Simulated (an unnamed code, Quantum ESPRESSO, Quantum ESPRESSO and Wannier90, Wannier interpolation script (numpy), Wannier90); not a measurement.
# Spin Hall response of NbRe

Wanted: a Wannier model of NbRe with spin–orbit coupling and its spin Hall conductivity.

Main program and level: Quantum ESPRESSO and Wannier90; PBE, plane waves, spinors with spin–orbit coupling; Wannier interpolation.

**1. Set-up**

The structure is orthorhombic, space group Cmmm (No. 65). Conventional cell: a = 3.187 Å, b = 4.523 Å, c = 4.530 Å, α = 90.00°, β = 90.00°, γ = 90.00°. Nb has 4 Nb at 2.77 Å and 4 Re at 2.77 Å nearest. Nearest to Re lie 4 Re at 2.77 Å and 4 Nb at 2.77 Å. Farther neighbours are not listed.

The cell is taken from the Materials Project. The cell comes from a database of computed structures and need not be a phase that has been made.

**2. The state with spin–orbit coupling**

Without spin–orbit coupling the spin Hall conductivity of a non-magnetic crystal vanishes, so the run uses two-component states. It also sets the energy scale for the windows of the Wannier step.

Contents of scf.in:

```
&control
  calculation = 'scf', prefix = 'w', outdir = './tmp', pseudo_dir = './pseudo'
/
&system
  ibrav = 0, nat = 2, ntyp = 2
  ecutwfc = 70
  occupations = 'smearing', smearing = 'fd', degauss = 0.003675
  nbnd = 55
  noncolin = .true., lspinorb = .true.
/
&electrons
  conv_thr = 1e-09, mixing_beta = 0.4, mixing_mode = 'plain', electron_maxstep = 100
/
CELL_PARAMETERS angstrom
 1.59335444 -2.26168196 0.00000000
 1.59335444 2.26168196 0.00000000
 0.00000000 0.00000000 4.53029300
ATOMIC_SPECIES
 Nb 1.0 Nb.upf
 Re 1.0 Re.upf
ATOMIC_POSITIONS crystal
 Nb 0.00000000 0.00000000 0.00000000
 Re 0.50000000 0.50000000 0.50000000
K_POINTS automatic
 8 8 5 0 0 0
```

Started as:

```bash
$ OMP_NUM_THREADS=1 mpirun -n 2 pw.x -nk 2 -in scf.in > scf.out
```

Log:

```text
[excerpt: banner, timings and solver notes left out]
Program PWSCF v.7.5 starts
     bravais-lattice index     =            0
     lattice parameter (alat)  =       5.2281  a.u.
     unit-cell volume          =     220.3418 (a.u.)^3
     number of atoms/cell      =            2
     number of atomic types    =            2
     number of electrons       =        28.00
     number of Kohn-Sham states=           55
     kinetic-energy cutoff     =      70.0000  Ry
     charge density cutoff     =     280.0000  Ry
     scf convergence threshold =      1.0E-09
     mixing beta               =       0.4000
     number of iterations used =            8  plain     mixing
     Exchange-correlation= PBE
                           (   1   4   3   4   0   0   0)
     Non magnetic calculation with spin-orbit
     celldm(1)=   5.228085  celldm(2)=   0.000000  celldm(3)=   0.000000
     celldm(4)=   0.000000  celldm(5)=   0.000000  celldm(6)=   0.000000
     crystal axes: (cart. coord. in units of alat)
               a(1) = (   0.575929  -0.817500   0.000000 )
               a(2) = (   0.575929   0.817500   0.000000 )
               a(3) = (   0.000000   0.000000   1.637505 )
     reciprocal axes: (cart. coord. in units 2 pi/alat)
               b(1) = (  0.868163 -0.611621  0.000000 )
               b(2) = (  0.868163  0.611621 -0.000000 )
               b(3) = ( -0.000000  0.000000  0.610685 )
     PseudoPot. # 1 for Nb read from file:
     ./pseudo/Nb.upf
     Pseudo is Norm-conserving + core correction, Zval = 13.0
     Generated using ONCVPSP code by D. R. Hamann
     PseudoPot. # 2 for Re read from file:
     ./pseudo/Re.upf
     Pseudo is Norm-conserving + core correction, Zval = 15.0
     Generated using ONCVPSP code by D. R. Hamann
     atomic species   valence    mass     pseudopotential
     Nb               13.00     1.00000     Nb( 1.00)
     Re               15.00     1.00000     Re( 1.00)
      8 Sym. Ops., with inversion, found
   Cartesian axes
     site n.     atom                  positions (alat units)
         1        Nb     tau(   1) = (   0.0000000   0.0000000   0.0000000  )
         2        Re     tau(   2) = (   0.5759286   0.0000000   0.8187523  )
     number of k points=    63  Fermi-Dirac smearing, width (Ry)=  0.0037
                       cart. coord. in units 2pi/alat
        k(    1) = (   0.0000000   0.0000000   0.0000000), wk =   0.0031250
        k(    2) = (   0.0000000   0.0000000   0.1221371), wk =   0.0062500
[... cut ...]
   -17.7630 -17.7630 -11.2058 -11.2058  -9.3112  -9.3112  -8.7982  -8.7982
    15.4245  15.4245  15.8349  15.8349  16.0968  16.0968  17.9420  17.9420
    22.2095  22.2095  23.1041  23.1041  24.0300  24.0300  24.9891  24.9891
    25.8152  25.8152  26.1156  26.1156  27.4915  27.4915  28.6609  28.6609
    30.2019  30.2019  30.3175  30.3175  31.7994  31.7994  32.9625  32.9625
    38.0650  38.0650  39.0922  39.0922  42.7461  42.8101  42.8108
          k =-0.8682 0.0000 0.1221 (  2182 PWs)   bands (ev):
   -58.7512 -58.7512 -33.2006 -33.2006 -28.7861 -28.7861 -18.1143 -18.1143
   -17.7584 -17.7584 -11.2130 -11.2130  -9.3151  -9.3151  -8.8125  -8.8125
    15.6984  15.6984  16.1634  16.1634  16.4502  16.4502  18.3677  18.3677
    20.6655  20.6655  22.3051  22.3051  24.2112  24.2112  24.5798  24.5798
    25.1143  25.1143  25.6363  25.6363  27.4605  27.4605  29.3650  29.3650
    30.0100  30.0100  31.4430  31.4430  32.4359  32.4359  34.2496  34.2496
    37.4859  37.4859  40.1545  40.1545  41.8398  41.8398  42.3465
          k =-0.8682 0.0000 0.2443 (  2184 PWs)   bands (ev):
   -58.7511 -58.7511 -33.2019 -33.2019 -28.7846 -28.7846 -18.1116 -18.1116
   -17.7508 -17.7508 -11.2241 -11.2241  -9.3208  -9.3208  -8.8347  -8.8347
    16.2007  16.2007  17.0883  17.0883  17.2821  17.2821  18.7818  18.7818
    19.5021  19.5021  20.9921  20.9921  21.9803  21.9803  22.8396  22.8396
    25.0674  25.0674  27.3636  27.3636  27.4357  27.4357  29.4177  29.4177
    29.8259  29.8259  32.7608  32.7608  33.7051  33.7051  36.1161  36.1161
    37.1109  37.1109  39.8386  39.8386  40.7700  40.7700  41.4856
     the Fermi energy is    21.2789 ev
!    total energy              =    -298.51221574 Ry
     estimated scf accuracy    <          8.2E-10 Ry
     smearing contrib. (-TS)   =      -0.00054215 Ry
     internal energy E=F+TS    =    -298.51167358 Ry
     The total energy is F=E-TS. E is the sum of the following terms:
     one-electron contribution =     -36.00049949 Ry
     hartree contribution      =      35.02142841 Ry
     xc contribution           =     -60.85396577 Ry
     ewald contribution        =    -236.67863673 Ry
     convergence has been achieved in   9 iterations
     XML data file, charge density, pseudopotentials, collected wavefunctions
     Called by init_run:
     Called by electrons:
     Called by c_bands:
     Called by *egterg:
     Called by h_psi:
                                        0.00s GPU  (    1299 calls)
     General routines
     Parallel routines
=------------------------------------------------------------------------------=
   JOB DONE.
=------------------------------------------------------------------------------=
=------------------------------------------------------------------------------=
   JOB DONE.
=------------------------------------------------------------------------------=
```

The job ended after 1.7 min (2 MPI ranks of Arm Neoverse V2, shared host).

Read from the output:

* Fermi energy: 21.28 eV

The run, held to time reversal, converged; its Fermi energy lies at 21.28 eV on this program's zero.

**3. Reference path**

A path that lies mostly off the mesh serves as the test of the interpolation.

Contents of bands.in:

```
&control
  calculation = 'bands', prefix = 'w', outdir = './tmp', pseudo_dir = './pseudo', verbosity = 'low'
/
&system
  ibrav = 0, nat = 2, ntyp = 2
  ecutwfc = 70
  occupations = 'smearing', smearing = 'fd', degauss = 0.003675
  nbnd = 55
  noncolin = .true., lspinorb = .true.
/
&electrons
  conv_thr = 1e-09, mixing_beta = 0.4, mixing_mode = 'plain', electron_maxstep = 100, diago_full_acc = .true.
/
CELL_PARAMETERS angstrom
 1.59335444 -2.26168196 0.00000000
 1.59335444 2.26168196 0.00000000
 0.00000000 0.00000000 4.53029300
ATOMIC_SPECIES
 Nb 1.0 Nb.upf
 Re 1.0 Re.upf
ATOMIC_POSITIONS crystal
 Nb 0.00000000 0.00000000 0.00000000
 Re 0.50000000 0.50000000 0.50000000
K_POINTS crystal_b
6
 0.00000000 0.00000000 0.00000000 10
 -0.50000000 0.50000000 0.00000000 10
 -0.37407998 0.62592002 0.00000000 10
 0.37407998 0.37407998 0.00000000 10
 0.00000000 0.00000000 0.00000000 10
 0.00000000 0.00000000 0.50000000 10
```

Started as:

```bash
$ OMP_NUM_THREADS=1 mpirun -n 2 pw.x -nk 2 -in bands.in > bands.out
```

Log:

```text
[excerpt: banner, timings and solver notes left out]
[banner, memory and clock lines left out]
     bravais-lattice index     =            0
     lattice parameter (alat)  =       5.2281  a.u.
     unit-cell volume          =     220.3418 (a.u.)^3
     number of atoms/cell      =            2
     number of atomic types    =            2
     number of electrons       =        28.00
     number of Kohn-Sham states=           55
     kinetic-energy cutoff     =      70.0000  Ry
     charge density cutoff     =     280.0000  Ry
     Exchange-correlation= PBE
[...]
-58.8231 -58.8231 -33.5089 -33.5089 -28.5946 -28.5946 -17.6822 -17.6822
   -17.4124 -17.4124 -10.6996 -10.6996  -8.7179  -8.7179  -8.1511  -8.1511
    14.1207  14.1207  16.3863  16.3863  18.0728  18.0728  19.0997  19.0997
    19.7811  19.7811  20.1634  20.1634  21.6053  21.6053  21.8260  21.8260
    22.6583  22.6583  23.5868  23.5868  23.6783  23.6783  24.4871  24.4871
    35.5963  35.5963  35.8731  35.8731  36.8389  36.8389  37.7106  37.7106
    39.7021  39.7021  40.2364  40.2364  42.3047  42.3047  42.9729
     XML data file, pseudopotentials, collected wavefunctions
                                        0.00s GPU  (    1158 calls)
                                        0.00s GPU  (    1158 calls)
```

It took 67 s on 2 MPI ranks.

**4. Non-self-consistent run**

This interface needs every point of a uniform mesh, without symmetry, and many empty states for the outer window.

Contents of nscf.in:

```
&control
  calculation = 'nscf', prefix = 'w', outdir = './tmp', pseudo_dir = './pseudo', verbosity = 'low'
/
&system
  ibrav = 0, nat = 2, ntyp = 2
  ecutwfc = 70
  occupations = 'smearing', smearing = 'fd', degauss = 0.003675
  nbnd = 90
  noncolin = .true., lspinorb = .true.
  nosym = .true., noinv = .true.
/
&electrons
  conv_thr = 1e-09, mixing_beta = 0.4, mixing_mode = 'plain', electron_maxstep = 100, diago_full_acc = .true.
/
CELL_PARAMETERS angstrom
 1.59335444 -2.26168196 0.00000000
 1.59335444 2.26168196 0.00000000
 0.00000000 0.00000000 4.53029300
ATOMIC_SPECIES
 Nb 1.0 Nb.upf
 Re 1.0 Re.upf
ATOMIC_POSITIONS crystal
 Nb 0.00000000 0.00000000 0.00000000
 Re 0.50000000 0.50000000 0.50000000
K_POINTS crystal
75
 0.0000000000 0.0000000000 0.0000000000 0.01333333
 0.0000000000 0.0000000000 0.3333333333 0.01333333
 0.0000000000 0.0000000000 0.6666666667 0.01333333
 ... (the rest of the uniform mesh)
```

Started as:

```bash
$ OMP_NUM_THREADS=1 mpirun -n 2 pw.x -nk 2 -in nscf.in > nscf.out
```

Log:

```text
[excerpt: banner, timings and solver notes left out]
[banner, memory and clock lines left out]
     bravais-lattice index     =            0
     lattice parameter (alat)  =       5.2281  a.u.
     unit-cell volume          =     220.3418 (a.u.)^3
     number of atoms/cell      =            2
     number of atomic types    =            2
     number of electrons       =        28.00
     number of Kohn-Sham states=           90
     kinetic-energy cutoff     =      70.0000  Ry
     charge density cutoff     =     280.0000  Ry
[...]
44.2809  44.2809  45.9248  45.9248  47.9002  47.9002  48.8576  48.8576
    49.2076  49.2076  49.9376  49.9376  51.0502  51.0502  52.7274  52.7274
    54.1613  54.1613  54.9945  54.9945  55.4214  55.4214  55.8399  55.8399
    59.7634  59.7634  60.1714  60.1714  61.6438  61.6438  62.1872  62.1872
    63.6173  63.6173
     the Fermi energy is    21.4661 ev
     (compare with:    21.2789 eV, computed in scf)
     XML data file, pseudopotentials, collected wavefunctions
                                        0.00s GPU  (    1519 calls)
                                        0.00s GPU  (    1519 calls)
```

Run time: 3.3 min. Hardware: 2 MPI ranks.

**5. Overlaps, projections and spin matrices**

Overlaps between neighbouring points give spreads and the position operator; the spin matrices serve the spin current.

Contents of pw2wan.in:

```
&inputpp
  outdir = './tmp', prefix = 'w', seedname = 'w'
  write_mmn = .true., write_amn = .true., write_spn = .true., spn_formatted = .true.
/
```

Started as:

```bash
$ OMP_NUM_THREADS=1 mpirun -n 2 pw2wannier90.x -in pw2wan.in > pw2wannier90.out
```

Log:

```text
[excerpt: banner, timings and solver notes left out]
[banner, memory and clock lines left out]
     Reading nscf_save data
     ./tmp/w.save/
     IMPORTANT: XC functional enforced from input :
     Exchange-correlation= PBE
                           (   1   4   3   4   0   0   0)
     Any further DFT definition will be discarded
     Please, verify this is what you really want
     Reading collected, re-writing distributed wavefunctions
      Spin CASE ( non-collinear )
  Wannier mode is: standalone
  -----------------
  *** Reading nnkp
  -----------------
[...]
0.000000    0.000000    0.000000  1  1  1    1.000000
[... cut ...]
  *** Compute  A projections
  Number of local k points =       75
  AMN calculated
  ---------------
  *** Compute  M
  ---------------
  Number of local k points =       75
  MMN calculated
  ------------------
  *** Compute  Spin
  ------------------
  Number of local k points =       75
  SPIN calculated
  *** Orbital terms are not computed
  *** SHC terms are not computed
  ----------------
  *** Write bands
  ----------------
  *** Plot info is not printed
  *** Parity info is not printed
  ------------
  *** Stop pp
  ------------
     Internal routines:
     Internal routines:
```

Elapsed: 41 s, on 2 MPI ranks.

**6. Wannier90**

The subspace is chosen for smoothness across the zone with the frozen states kept; with no localisation steps the functions are the projections of the trial orbitals on that subspace.

Contents of w.win:

```
num_wann = 36
num_bands = 74
exclude_bands = 1-16
dis_win_max = 61.81
dis_froz_max = 24.28
dis_num_iter = 100
dis_conv_tol = 1e-7
dis_mix_ratio = 0.8
num_iter = 0
conv_tol = 1e-6
conv_window = 4
num_print_cycles = 50
guiding_centres = true
spinors = true
spn_formatted = true
write_u_matrices = true
begin projections
f=0.000000,0.000000,0.000000:s;p;d
f=0.500000,0.500000,0.500000:s;p;d
end projections
begin unit_cell_cart
ang
 1.59335444 -2.26168196 0.00000000
 1.59335444 2.26168196 0.00000000
 0.00000000 0.00000000 4.53029300
end unit_cell_cart
begin atoms_frac
Nb 0.00000000 0.00000000 0.00000000
Re 0.50000000 0.50000000 0.50000000
end atoms_frac
mp_grid = 5 5 3
begin kpoints
 0.0000000000 0.0000000000 0.0000000000
 0.0000000000 0.0000000000 0.3333333333
 0.0000000000 0.0000000000 0.6666666667
 ... (the rest of the uniform mesh)
end kpoints
```

Started as:

```bash
$ OMP_NUM_THREADS=1 mpirun -n 2 wannier90.x w > wannier90.out
```

Log:

```text
[excerpt: banners, tables of k-points and intermediate centres left out]
                                    SYSTEM
                                    ------
                              Lattice Vectors (Ang)
                    a_1     1.593354  -2.261682   0.000000
                    a_2     1.593354   2.261682   0.000000
                    a_3     0.000000   0.000000   4.530293
                   Unit Cell Volume:      32.65128  (Ang^3)
                        Reciprocal-Space Vectors (Ang^-1)
                    b_1     1.971685  -1.389051   0.000000
                    b_2     1.971685   1.389051  -0.000000
                    b_3    -0.000000   0.000000   1.386927
 *----------------------------------------------------------------------------*
 |   Site       Fractional Coordinate          Cartesian Coordinate (Ang)     |
 +----------------------------------------------------------------------------+
 | nb   1   0.00000   0.00000   0.00000   |    0.00000   0.00000   0.00000    |
 | re   1   0.50000   0.50000   0.50000   |    1.59335   0.00000   2.26515    |
 *----------------------------------------------------------------------------*
                                ------------
                                K-POINT GRID
[... cut ...]
  WF centre and spread   18  (  0.000000, -0.000000,  0.000000 )     0.96845529
  WF centre and spread   19  (  1.593354,  0.000000,  2.265147 )     1.99882287
  WF centre and spread   20  (  1.593354,  0.000000,  2.265147 )     1.99882287
  WF centre and spread   21  (  1.593354,  0.000000,  2.265147 )     2.15821251
  WF centre and spread   22  (  1.593354, -0.000000,  2.265146 )     2.15821251
  WF centre and spread   23  (  1.593354,  0.000000,  2.265146 )     2.14975829
  WF centre and spread   24  (  1.593354, -0.000000,  2.265147 )     2.14975829
  WF centre and spread   25  (  1.593354,  0.000000,  2.265147 )     2.11196928
  WF centre and spread   26  (  1.593354, -0.000000,  2.265147 )     2.11196928
  WF centre and spread   27  (  1.593354,  0.000000,  2.265147 )     1.00283600
  WF centre and spread   28  (  1.593354, -0.000000,  2.265147 )     1.00283600
  WF centre and spread   29  (  1.593354, -0.000000,  2.265147 )     1.01074582
  WF centre and spread   30  (  1.593354, -0.000000,  2.265147 )     1.01074582
  WF centre and spread   31  (  1.593354,  0.000000,  2.265147 )     1.05365520
  WF centre and spread   32  (  1.593354,  0.000000,  2.265147 )     1.05365520
  WF centre and spread   33  (  1.593354, -0.000000,  2.265147 )     1.03677636
  WF centre and spread   34  (  1.593354,  0.000000,  2.265147 )     1.03677636
  WF centre and spread   35  (  1.593354,  0.000000,  2.265147 )     0.95855471
  WF centre and spread   36  (  1.593354, -0.000000,  2.265147 )     0.95855471
  Sum of centres and spreads ( 28.680380,  0.000000, 40.772637 )    56.16922192
         Spreads (Ang^2)       Omega I      =    33.131515086
        ================       Omega D      =     0.002025784
                               Omega OD     =    23.035681069
    Final Spread (Ang^2)       Omega Total  =    56.169221939
 Writing checkpoint file w.chk... done
 *---------------------------------------------------------------------------*
 |                               PLOTTING                                    |
 *---------------------------------------------------------------------------*
 *===========================================================================*
 *===========================================================================*
 All done: wannier90 exiting
```

Wannier90's subspace iteration was stopped at its cap, which is common practice; the check of the interpolation is the first test of the model.

Read from the output:

- gauge-invariant spread: 33.13 Å²
- diagonal spread: 0.002026 Å²
- off-diagonal spread: 23.04 Å²
- total spread: 56.17 Å²

[end of part 1 of 2]

[Logs and program files are shortened in this print: banners, set-up blocks, solver, clock and traceback lines can be left out without a mark of their own.]

[Logs are printed without paths, hosts, clocks, repeated set-up lines and the standing remarks that a program may print on its own settings, such as how far it seeks lower states.]

[Hosts, paths, dates, database ids (printed as entryN), source tags and the programs' standing remarks are cut or masked in the printed files.]

[Where a cell is said to come from a database of computed structures, the database is the Materials Project.]

[Lattice constants of own cells that a recipe calls measured were typed without a cited source.]
